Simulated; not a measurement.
**The hydrogen interstitial H_i (bond centre, by F) in NaAsF6 (R-3) at charge 0**

Aim: the structure, spin and electronic states of H_i (bond centre, by F) in NaAsF6 (R-3) with charge 0. The model is a cell of 64 host atoms with 1 H put in.

Calculated with an electronic-structure code; plane-wave PAW DFT, PBEsol; relaxation and single points of a defect supercell.

### Step 1. The starting structure

The cell holds 65 atoms: 8 Na, 8 As, 48 F and 1 H. Its edges and angles: a = 11.316 Å, b = 11.316 Å, c = 11.316 Å, α = 56.8°, β = 56.8°, γ = 56.8°. It derives from NaAsF6 (space group R-3). Nearest the centre at fractional (0.481, 0.413, 0.552): H65 at 0.00 Å, F12 at 0.85 Å, As58 at 0.91 Å, F48 at 1.91 Å, F35 at 1.94 Å, F30 at 2.00 Å, F21 at 2.02 Å, F55 at 2.65 Å.

Coordinates:

```xyz
65
Lattice="5.3804 3.1064 9.4577 -5.3804 3.1064 9.4577 0.0000 -6.2128 9.4577" Properties=species:S:1:pos:R:3 pbc="T T T"
Na    0.0000    0.0000    7.0933
As    0.0000    0.0000    0.0000
F    -1.8469   -0.3999    8.4471
F     0.5771    1.7994    8.4471
F     1.2698   -1.3995    8.4471
F     1.8469    0.3999    5.7396
F    -0.5771   -1.7994    5.7396
F    -1.2698    1.3995    5.7396
Na    0.0000   -3.1064   11.8222
As    0.0000   -3.1064    4.7289
F    -1.8469   -3.5063   13.1759
F     0.5771   -1.3070   13.1759
F     1.2698   -4.5059   13.1759
F     1.8469   -2.7065   10.4684
F    -0.5771   -4.9058   10.4684
F    -1.2698   -1.7069   10.4684
Na   -2.6902    1.5532   11.8222
As   -2.6902    1.5532    4.7289
F    -4.5371    1.1533   13.1759
F    -2.1131    3.3526   13.1759
F    -1.4205    0.1537   13.1759
F    -0.8433    1.9531   10.4684
F    -3.2674   -0.2462   10.4684
F    -3.9600    2.9527   10.4684
Na   -2.6902   -1.5532   16.5510
As   -2.6902   -1.5532    9.4577
F    -4.5371   -1.9531   17.9048
F    -2.1131    0.2462   17.9048
F    -1.4205   -2.9527   17.9048
F    -0.8433   -1.1533   15.1973
F    -3.2674   -3.3526   15.1973
F    -3.9600   -0.1537   15.1973
Na    2.6902    1.5532   11.8222
As    2.6902    1.5532    4.7289
F     0.8433    1.1533   13.1759
F     3.2674    3.3526   13.1759
F     3.9600    0.1537   13.1759
F     4.5371    1.9531   10.4684
F     2.1131   -0.2462   10.4684
F     1.4205    2.9527   10.4684
Na    2.6902   -1.5532   16.5510
As    2.6902   -1.5532    9.4577
F     0.8433   -1.9531   17.9048
F     3.2674    0.2462   17.9048
F     3.9600   -2.9527   17.9048
F     4.5371   -1.1533   15.1973
F     2.1131   -3.3526   15.1973
F     1.4205   -0.1537   15.1973
Na    0.0000    3.1064   16.5510
As    0.0000    3.1064    9.4577
F    -1.8469    2.7065   17.9048
F     0.5771    4.9058   17.9048
F     1.2698    1.7069   17.9048
F     1.8469    3.5063   15.1973
F    -0.5771    1.3070   15.1973
F    -1.2698    4.5059   15.1973
Na    0.0000    0.0000   21.2799
As    0.0000    0.0000   14.1866
F    -1.8469   -0.3999   22.6337
F     0.5771    1.7994   22.6337
F     1.2698   -1.3995   22.6337
F     1.8469    0.3999   19.9262
F    -0.5771   -1.7994   19.9262
F    -1.2698    1.3995   19.9262
H     0.3660   -0.6556   13.6801
```

Screening for the image-charge correction: ε∞ = 1.84, ε0 = (3.75, 3.75, 3.97), from a response run on this crystal (DFPT, PBEsol) at that run's own cell.

The cell's shortest repeat is 10.8 Å.

The total moment is held at 1 μB.

### Step 2. Geometry, PBEsol

Each atom starts 0.05 Å or so off its site in a random direction. Forces are taken at one point at (¼, ¼, ¼). The electron count is odd, so at least one spin is unpaired; this run locks the moment at 1 μB.

Input file q0_M1.relax/input.yaml:

```yaml
crystal:
  lattice:
    - [2.69022028, 1.5531994, 4.72887129]
    - [-2.69022028, 1.5531994, 4.72887129]
    - [0.0, -3.10639881, 4.72887129]
  atoms:
    - { symbol: Na, position: [0.5, 0.5, 0.5] }
    - { symbol: As, position: [0.0, 0.0, 0.0] }
    - { symbol: F, position: [0.20925156, 0.895778, 0.68124526] }
    - { symbol: F, position: [0.895778, 0.68124526, 0.20925156] }
    - { symbol: F, position: [0.68124526, 0.20925156, 0.895778] }
    - { symbol: F, position: [0.79074844, 0.104222, 0.31875474] }
    - { symbol: F, position: [0.104222, 0.31875474, 0.79074844] }
    - { symbol: F, position: [0.31875474, 0.79074844, 0.104222] }
  supercell: [2, 2, 2]
  defects:
    - { interstitial: { symbol: H, position: [0.480982, 0.412967, 0.552497] } }
basis:
  ecutwfc: 420
  xc_grid: 2
hamiltonian:
  xc: pbesol
kpoints:
  mp_grid: { grid: [1, 1, 1], shift: [0.25, 0.25, 0.25] }
magnetization:
  spin_polarized: true
  initial_magnetization: 1
  spin_locking: { lock_magnetization: hard }
scf:
  occupations: { method: fixed }
  max_iter: 80
output:
  forces: true
  charged_corrections: { epsilon: 1.84, static_epsilon: [3.75, 3.75, 3.97] }
relax:
  f_tol: 0.02
  max_steps: 80
  random_displacement: { amplitude: 0.05, seed: 6585 }
checkpoint:
  write: "../q0_M1.relax.run"
  compress: false
  write_wavefunctions: true
  write_every: 100000
```

Command:

```bash
> dft run input.yaml --threads 4 --pin off --max-ram 7536MiB --backend cpu --events-out ev --progress --plain --runs-dir out
```

Numbers of over 12 decimals in the logs are rounded to 6 here.

What it wrote:

```text
[... repeated set-up lines and file paths are left out, and long positions are rounded to six places ...]
Engine: dft, x86_64-unknown-linux-gnu
Pseudopotentials: kind: paw
Pseudopotential: Na, paw, valence charge 9, recommended cutoff 420 eV (normal), Na.paw
Pseudopotential: As, paw, valence charge 15, recommended cutoff 420 eV (normal), As.paw
Pseudopotential: F, paw, valence charge 7, recommended cutoff 420 eV (normal), F.paw
Pseudopotential: H, paw, valence charge 1, recommended cutoff 420 eV (normal), H.paw
Functional definition: PBEsol
  exchange = pbesol_x
  correlation = pbesol_c
Crystal: 65 atoms, lattice volume = 948.449 Å³
Basis set: ecut = 420 eV, 18487 PW (Γ), exchange–correlation on 160×160×160 points (8 copies of the dense FFT grid, shifted against one another)
Bands: 330, of which v1, the nominal top of the filled ones, is band 265 counted from 1 (264 counted from 0)
Symmetry: 1 space group operations
k-points: 1
Non-local potential: Na, projectors of the file, l = 0: 3, l = 1: 2, l = 2: 1
Non-local potential: As, projectors of the file, l = 0: 2, l = 1: 2, l = 2: 3, l = 3: 1
Non-local potential: F, projectors of the file, l = 0: 2, l = 1: 2, l = 2: 1
Non-local potential: H, projectors of the file, l = 0: 2, l = 1: 1
PAW form: soft (Blöchl's): semilocal exchange-correlation on the pseudo side does not see the compensation charge
PAW frozen core: Na, regenerated for the run's functional, and the local potential with it (the file was generated under x = pbe(κ = 0.804, μ = 0.219515), c = pbe(β = 0.066725))
PAW frozen core: As, regenerated for the run's functional, and the local potential with it (the file was generated under x = pbe(κ = 0.804, μ = 0.219515), c = pbe(β = 0.066725))
PAW frozen core: F, regenerated for the run's functional, and the local potential with it (the file was generated under x = pbe(κ = 0.804, μ = 0.219515), c = pbe(β = 0.066725))
PAW one-centre angular grid: Na, 110 points (default); XC on 64 Gauss nodes
PAW one-centre angular grid: As, 590 points (default); XC on 64 Gauss nodes
PAW one-centre angular grid: F, 110 points (default); XC on 64 Gauss nodes
PAW one-centre angular grid: H, 110 points (default); XC on 64 Gauss nodes
Initial density: superposition of atomic densities (chi_scale 0.1, normalization cell, long waves kept (reshape's long-wave potential 0.10 eV rms))
Starting moments: Σ|m| = 1 μB on 65 of 65 sites
Initial wavefunctions: pseudopotential atomic-orbital guess
Functional: x = pbesol(κ = 0.804, μ = 0.123457), c = pbesol(β = 0.046)
SCF iter   1: F=—  HF=-88773.407509 eV  |F-HF|=—  |Δ(HF+E_count)|=         —  Δρ=5.04e-2 (↑4.92e-2 ↓5.04e-2)  dr2=5.64e1  dr2_m=4.49e-1  M=1.000 μB ∫|m|=1.093 μB  β_m=0.30  ethr=3.10e-3  ⟨swp⟩=4.0  Hψ=2138  notcnv=0  defer=122
preconditioner: auto → Resta (q_TF=auto, 2.475 Å⁻¹)  ε∞=2.8  [insulator: Δε(μ)=2.226 eV  Ē_g=17.675 eV  n_scr=258 (ndim 8)  ℏωp=23.6 eV  f_vac=0.246  ε∞_Penn≈2.8]
spin=Collinear: Resta preconditioning applied to the charge; magnetization (m = ρ↑ − ρ↓) channel mixes plain (no charge-response kernel on spin).
SCF iter   2: F=—  HF=-88757.169941 eV  |F-HF|=—  |Δ(HF+E_count)|=    1.62e1  Δρ=3.19e-2 (↑3.11e-2 ↓3.19e-2)  dr2=2.47e1  dr2_m=2.24e-1  M=1.000 μB ∫|m|=1.084 μB  β_m=0.54  ethr=3.10e-3  ⟨swp⟩=2.5  Hψ=1253  notcnv=0  defer=116
SCF iter   3: F=—  HF=-88745.082966 eV  |F-HF|=—  |Δ(HF+E_count)|=    1.21e1  Δρ=7.63e-3 (↑7.39e-3 ↓7.63e-3)  dr2=2.22e0  dr2_m=7.71e-3  M=1.000 μB ∫|m|=1.079 μB  β_m=0.61  ethr=3.10e-3  ⟨swp⟩=2.5  Hψ=1172  notcnv=0  defer=116
SCF iter   4: F=—  HF=-88744.038783 eV  |F-HF|=—  |Δ(HF+E_count)|=    1.04e0  Δρ=2.15e-3 (↑2.15e-3 ↓2.13e-3)  dr2=2.60e-1  dr2_m=2.76e-4  M=1.000 μB ∫|m|=1.079 μB  β_m=0.69  ethr=4.20e-4  ⟨swp⟩=2.5  Hψ=1183  notcnv=0  defer=126
SCF iter   5: F=—  HF=-88743.987232 eV  |F-HF|=—  |Δ(HF+E_count)|=   5.16e-2  Δρ=9.21e-4 (↑8.97e-4 ↓9.21e-4)  dr2=2.84e-2  dr2_m=8.72e-5  M=1.000 μB ∫|m|=1.080 μB  β_m=0.81  ethr=4.92e-5  ⟨swp⟩=3.0  Hψ=1188  notcnv=0  defer=127
SCF iter   6: F=—  HF=-88743.998170 eV  |F-HF|=—  |Δ(HF+E_count)|=   1.09e-2  Δρ=7.50e-4 (↑7.50e-4 ↓7.31e-4)  dr2=1.26e-2  dr2_m=6.06e-5  M=1.000 μB ∫|m|=1.080 μB  β_m=0.69  ethr=5.37e-6  ⟨swp⟩=3.0  Hψ=984  notcnv=0  defer=127
SCF iter   7: F=—  HF=-88743.996644 eV  |F-HF|=—  |Δ(HF+E_count)|=   1.53e-3  Δρ=1.10e-4 (↑1.10e-4 ↓1.08e-4)  dr2=4.20e-4  dr2_m=6.86e-7  M=1.000 μB ∫|m|=1.080 μB  β_m=0.81  ethr=2.38e-6  ⟨swp⟩=3.0  Hψ=1065  notcnv=0  defer=127
SCF iter   8: F=—  HF=-88743.997528 eV  |F-HF|=—  |Δ(HF+E_count)|=   8.84e-4  Δρ=5.94e-5 (↑5.94e-5 ↓5.91e-5)  dr2=9.01e-5  dr2_m=1.13e-7  M=1.000 μB ∫|m|=1.080 μB  β_m=0.75  ethr=7.94e-8  ⟨swp⟩=2.0  Hψ=1116  notcnv=0  defer=119
SCF iter   9: F=—  HF=-88743.997577 eV  |F-HF|=—  |Δ(HF+E_count)|=   4.87e-5  Δρ=2.63e-5 (↑2.63e-5 ↓2.62e-5)  dr2=1.72e-5  dr2_m=2.30e-8  M=1.000 μB ∫|m|=1.080 μB  β_m=0.72  ethr=1.70e-8  ⟨swp⟩=2.0  Hψ=1057  notcnv=0  defer=119
SCF iter  10: F=-88743.997593 eV  HF=-88743.997590 eV  |F-HF|=3.74e-6  |Δ(HF+E_count)|=   1.28e-5  Δρ=5.78e-6 (↑5.78e-6 ↓5.61e-6)  dr2=1.25e-6  dr2_m=2.65e-9  M=1.000 μB ∫|m|=1.080 μB  ethr=1.89e-9  ⟨swp⟩=3.0  Hψ=1680  notcnv=0
SCF 1 converged in 10 iterations: F = -88743.997593 eV  dr2 = 1.25e-6
  greatest PAW one-centre occupation: 1.000 electrons in one spin orbital (limit 2), on the As atom at site 1 (counted from 0), in its partial waves of l = 2
relax step   1: F+E_penalty+E_count = -88743.99759345 eV  Δ(F+E_penalty+E_count) = +0.000e0 eV  max|allowed force component| = 5.744e1 eV/Å  Δτ_max = 0.0000 Å  (10 SCF iters, dr2 threshold 1.00e-5 eV, accepted)
[... the SCF cycles and remarks between the steps are left out from here to the last step ...]
relax step   2: F+E_penalty+E_count = -88759.28987735 eV  Δ(F+E_penalty+E_count) = -1.529e1 eV  max|allowed force component| = 1.830e1 eV/Å  Δτ_max = 0.1943 Å  (6 SCF iters, dr2 threshold 1.00e-4 eV, accepted)
relax step   3: F+E_penalty+E_count = -88764.00978489 eV  Δ(F+E_penalty+E_count) = -4.720e0 eV  max|allowed force component| = 6.537e0 eV/Å  Δτ_max = 0.1997 Å  (6 SCF iters, dr2 threshold 1.00e-4 eV, accepted)
relax step   4: F+E_penalty+E_count = -88765.55742932 eV  Δ(F+E_penalty+E_count) = -1.548e0 eV  max|allowed force component| = 2.625e0 eV/Å  Δτ_max = 0.1961 Å  (6 SCF iters, dr2 threshold 1.00e-4 eV, accepted)
relax step   5: F+E_penalty+E_count = -88766.06379617 eV  Δ(F+E_penalty+E_count) = -5.064e-1 eV  max|allowed force component| = 2.095e0 eV/Å  Δτ_max = 0.1975 Å  (6 SCF iters, dr2 threshold 1.00e-4 eV, accepted)
[...]
relax step  12: F+E_penalty+E_count = -88766.72755687 eV  Δ(F+E_penalty+E_count) = -1.114e-1 eV  max|allowed force component| = 1.620e0 eV/Å  Δτ_max = 0.1962 Å  (6 SCF iters, dr2 threshold 1.00e-4 eV, accepted)
relax step  13: F+E_penalty+E_count = -88766.81434509 eV  Δ(F+E_penalty+E_count) = -8.679e-2 eV  max|allowed force component| = 1.329e0 eV/Å  Δτ_max = 0.1945 Å  (6 SCF iters, dr2 threshold 1.00e-4 eV, accepted)
relax step  14: F+E_penalty+E_count = -88766.85839750 eV  Δ(F+E_penalty+E_count) = -4.405e-2 eV  max|allowed force component| = 2.786e-1 eV/Å  Δτ_max = 0.2000 Å  (6 SCF iters, dr2 threshold 1.00e-4 eV, accepted)
relax step  15: F+E_penalty+E_count = -88766.87777701 eV  Δ(F+E_penalty+E_count) = -1.938e-2 eV  max|allowed force component| = 2.032e-1 eV/Å  Δτ_max = 0.0785 Å  (7 SCF iters, dr2 threshold 4.85e-6 eV, accepted)
relax step  16: F+E_penalty+E_count = -88766.88338487 eV  Δ(F+E_penalty+E_count) = -5.608e-3 eV  max|allowed force component| = 7.090e-2 eV/Å  Δτ_max = 0.0409 Å  (6 SCF iters, dr2 threshold 2.58e-6 eV, accepted)
relax step  17: F+E_penalty+E_count = -88766.88775776 eV  Δ(F+E_penalty+E_count) = -4.373e-3 eV  max|allowed force component| = 9.132e-2 eV/Å  Δτ_max = 0.0433 Å  (7 SCF iters, dr2 threshold 6.12e-7 eV, accepted)
relax step  18: F+E_penalty+E_count = -88766.88965031 eV  Δ(F+E_penalty+E_count) = -1.893e-3 eV  max|allowed force component| = 4.866e-2 eV/Å  Δτ_max = 0.0294 Å  (7 SCF iters, dr2 threshold 1.02e-6 eV, accepted)
relax step  19: F+E_penalty+E_count = -88766.88161667 eV  Δ(F+E_penalty+E_count) = +8.034e-3 eV  max|allowed force component| = 1.874e-1 eV/Å  Δτ_max = 0.0518 Å  (7 SCF iters, dr2 threshold 6.72e-7 eV, rejected (line search))
relax step  20: F+E_penalty+E_count = -88766.89038350 eV  Δ(F+E_penalty+E_count) = -7.332e-4 eV  max|allowed force component| = 3.188e-2 eV/Å  Δτ_max = 0.0259 Å  (8 SCF iters, accepted)
relax step  21: F+E_penalty+E_count = -88766.89066321 eV  Δ(F+E_penalty+E_count) = -2.797e-4 eV  max|allowed force component| = 4.797e-2 eV/Å  Δτ_max = 0.0119 Å  (7 SCF iters, accepted)
relax step  22: F+E_penalty+E_count = -88766.89054421 eV  Δ(F+E_penalty+E_count) = +1.190e-4 eV  max|allowed force component| = 2.522e-2 eV/Å  Δτ_max = 0.0144 Å  (5 SCF iters, dr2 threshold 9.88e-7 eV, rejected (line search))
relax step  23: F+E_penalty+E_count = -88766.89071947 eV  Δ(F+E_penalty+E_count) = -5.626e-5 eV  max|allowed force component| = 4.410e-2 eV/Å  Δτ_max = 0.0040 Å  (7 SCF iters, accepted)
relax step  24: F+E_penalty+E_count = -88766.89077241 eV  Δ(F+E_penalty+E_count) = -5.294e-5 eV  max|allowed force component| = 3.049e-3 eV/Å  Δτ_max = 0.0024 Å  (4 SCF iters, dr2 threshold 1.64e-6 eV, accepted)
iter 1 solved again at ethr=4.08e-11 eV; its pass at ethr=3.10e-3 eV (dr2=2.16e-7 eV) is discarded
SCF iter   1: F=—  HF=-88766.890772 eV  |F-HF|=—  |Δ(HF+E_count)|=         —  Δρ=3.07e-6 (↑2.90e-6 ↓3.07e-6)  dr2=2.16e-7  dr2_m=5.63e-9  M=1.000 μB ∫|m|=1.086 μB  β_m=0.30  ethr=4.08e-11  ⟨swp⟩=1.0  Hψ=1618  notcnv=0  defer=116
SCF iter   2: F=—  HF=-88766.890772 eV  |F-HF|=—  |Δ(HF+E_count)|=   1.01e-8  Δρ=2.06e-6 (↑2.03e-6 ↓2.06e-6)  dr2=1.14e-7  dr2_m=2.83e-9  M=1.000 μB ∫|m|=1.086 μB  β_m=0.63  ethr=4.08e-11  ⟨swp⟩=2.0  Hψ=819  notcnv=0  defer=116
SCF iter   3: F=-88766.890772 eV  HF=-88766.890772 eV  |F-HF|=1.18e-8  |Δ(HF+E_count)|=   2.83e-8  Δρ=1.02e-6 (↑8.28e-7 ↓1.02e-6)  dr2=2.23e-8  dr2_m=3.14e-10  M=1.000 μB ∫|m|=1.086 μB  ethr=1.89e-11  ⟨swp⟩=3.0  Hψ=1616  notcnv=0
SCF 25 converged in 3 iterations: F = -88766.890772 eV  dr2 = 2.23e-8
relax step  25: F+E_penalty+E_count = -88766.89077244 eV  Δ(F+E_penalty+E_count) = -2.535e-8 eV  max|allowed force component| = 3.000e-3 eV/Å  Δτ_max = 0.0000 Å  (3 SCF iters, accepted)
NSCF: frozen V_eff on 1 k-points
the band table was solved once a step of the walk had ended and its energy, with any forces and stress, was formed, with the checks that follow a solve (2693 applications of the Hamiltonian). They found nothing against the state; [...]
SCF converged after 3 iterations
Magnetization: 1.0000 μB (265.0000 up, 264.0000 down)
Absolute magnetization: 1.0604 μB (∫|ρ↑−ρ↓|, with the PAW one-centre terms)
Spin contamination: 0.0014 ħ² per cell (⟨S²⟩ above its minimum at these occupations)
Per-site moments (μB) at R_I (Å): [(9.568810903421404e-6, 0.945778), (1.7309810330832267e-5, 0.720767), (3.754777353945274e-5, 0.721515), [... 62 left out ...]
Free energy (F): -88766.890772 eV
Harris-Foulkes:  -88766.890772 eV  (|F-HF|=1.18e-8)
Internal energy: -88766.890772 eV  (E = F + TS)
E sigma→0 (E₀):  -88766.890772 eV
Fermi energy:    1.897487 (↑ 1.897487, ↓ -0.892228) eV
--- Per-component energies (eV) ---
  E_band       = -7511.966435
  E_kinetic    = 11696.046475
  E_local      = -67402.901508  (includes V_loc(G=0)·N_el)
  E_nonlocal   = -807.782625
  E_hartree    = 28310.310039
  E_xc         = -4687.285575
  E_vxc        = -5870.809550  (∫ρ·V_xc dr)
  E_paw        = -25744.177563  (= ΣΔE_a)
  E_vpaw       = -1747.235336  (= ΣTr[D̂ρ^β])
  E_aug_tail   = 0.096760  (compensation charges beyond the density's cutoff)
  E_ewald      = -30141.403001
  E_core_change = 10.206226  (= ΣΔE_core)
  E_smearing   = -0.000000  (= −TS)
  E_closure    = -0.000000  (closes the sum)
  Σ components = -88766.890772   (vs F -88766.890772, Δ=0.00e0)
--- Forces (eV/Å), atoms counted from 1 ---
  atom   1  Na    -0.00040542     0.00014742     0.00025394
  atom   2  As     0.00159172    -0.00098712    -0.00005567
  [... 6 atoms left out ...]
  atom   9  Na     0.00029369     0.00017387    -0.00081945
  [... 2 atoms left out ...]
  atom  12  F     -0.00088956    -0.00064679     0.00074968
  [... 8 atoms left out ...]
  atom  21  F     -0.00197183     0.00043852    -0.00157756
  [... 8 atoms left out ...]
  atom  30  F     -0.00005284     0.00051360     0.00128698
  [... 4 atoms left out ...]
  atom  35  F     -0.00018219     0.00041596     0.00016620
  [... 11 atoms left out ...]
  atom  47  F     -0.00036681     0.00103090     0.00024216
  atom  48  F      0.00034172     0.00085522     0.00227489
  [... 6 atoms left out ...]
  atom  55  F      0.00055417     0.00090366     0.00013482
  [... 2 atoms left out ...]
  atom  58  As     0.00099224    -0.00033712    -0.00022928
  [... 6 atoms left out ...]
  atom  65  H      0.00102264    -0.00189313    -0.00300176
  max |Σ_I F_I| component: 8.82e-5 eV/Å
--- Band table (eV) ---
  k-point 0 ↑: bands = ["-47.5039", "-47.4821", "-47.4574", "-47.4527", [... 322 left out ...] "13.6692", "13.7191", "13.7764", "13.8104"]
  k-point 0 ↓: bands = ["-47.5031", "-47.4821", "-47.4569", "-47.4525", [... 322 left out ...] "13.6732", "13.7286", "13.7897", "13.8215"]
--- Relaxed structure (25 steps of the walk, 23 accepted, 0 SCFs on fresh bases) ---
  F+E_penalty+E_count = -88766.89077244 eV   max|allowed force component| = 3.000e-3 eV/Å
  atoms:
    - { symbol: Na, position: [0.246740, 0.251894, 0.248240] }
    - { symbol: As, position: [-0.007092, 0.011059, -0.001765] }
    [... 6 atoms left out ...]
    - { symbol: Na, position: [0.251429, 0.232854, 0.761611] }
    [... 2 atoms left out ...]
    - { symbol: F, position: [0.492060, 0.231684, 0.633687] }
    [... 8 atoms left out ...]
    - { symbol: F, position: [0.330318, 0.662026, 0.425128] }
    [... 8 atoms left out ...]
    - { symbol: F, position: [0.381912, 0.566503, 0.663883] }
    [... 4 atoms left out ...]
    - { symbol: F, position: [0.593822, 0.470101, 0.324862] }
    [... 11 atoms left out ...]
    - { symbol: F, position: [0.553871, 0.157360, 0.895082] }
    - { symbol: F, position: [0.641209, 0.362353, 0.575740] }
    [... 6 atoms left out ...]
    - { symbol: F, position: [0.574171, 0.652368, 0.405725] }
    [... 2 atoms left out ...]
    - { symbol: As, position: [0.485524, 0.525307, 0.490791] }
    [... 6 atoms left out ...]
    - { symbol: H, position: [0.567473, 0.253471, 0.628406] }
```

Wall time 8 min (4 threads of Intel Xeon Platinum 8175M at 2.50GHz (Skylake/Cascade Lake), shared host); peak memory 3.6 GiB.

Relaxation path (22 of 25):

```csv
step,energy less that of the first step (eV),largest force component (eV/Å)
1,0.0000,57.4423
2,-15.2923,18.3002
3,-20.0122,6.5366
4,-21.5598,2.6247
6,-22.3551,0.7115
7,-22.4441,0.3048
8,-22.4602,0.2950
9,-22.5040,0.3425
10,-22.5337,0.5032
11,-22.6186,1.1895
12,-22.7300,1.6198
14,-22.8608,0.2786
15,-22.8802,0.2032
16,-22.8858,0.0709
17,-22.8902,0.0913
18,-22.8921,0.0487
19,-22.8840,0.1874
20,-22.8928,0.0319
22,-22.8930,0.0252
23,-22.8931,0.0441
24,-22.8932,0.0030
25,-22.8932,0.0030
```

Relaxation steps 19, 22 were tried and not accepted.

The atoms that moved most (Å, from the sites as typed, ahead of the random displacement, the mean shift of all atoms taken out):

```csv
atom,dx,dy,dz,length
H65,1.329,-0.693,0.026,1.499
F12,0.829,-0.377,-0.339,0.972
F21,-0.359,0.293,0.229,0.517
F48,0.085,-0.301,-0.262,0.408
F55,0.162,-0.013,0.239,0.289
As58,-0.209,0.096,0.014,0.230
F35,-0.172,0.138,-0.042,0.225
F14,-0.033,-0.037,-0.185,0.192
```

The largest force component ends at 0.0030 eV/Å, within the tolerance of 0.02 eV/Å. The energy fell by 22.89 eV, counted from the randomly displaced start.

Neighbours of H65 at the end:

```csv
atom,distance (Å)
F12,0.975
F48,1.532
As58,2.440
F47,2.528
F37,2.704
F35,2.890
F59,2.948
Na41,3.090
F46,3.094
F30,3.099
Na9,3.121
```

Among the bonds that opened: F12–As58 1.75 to 2.76 Å.

(Part 1 of 2 ends here.)

[Logs are printed without paths, hosts, clocks, repeated set-up lines and the standing remarks that a program may print on its own settings, such as how far it seeks lower states.]

[Hosts, paths, dates, database ids (printed as entryN), source tags and the programs' standing remarks are cut or masked in the printed files.]

[A defect's name tells the site on which it was built; relaxed atoms can leave that site.]

[For some hosts the program warned that the k-mesh of the response run may be too coarse for force constants and the static dielectric constant; such warnings are not shown here.]
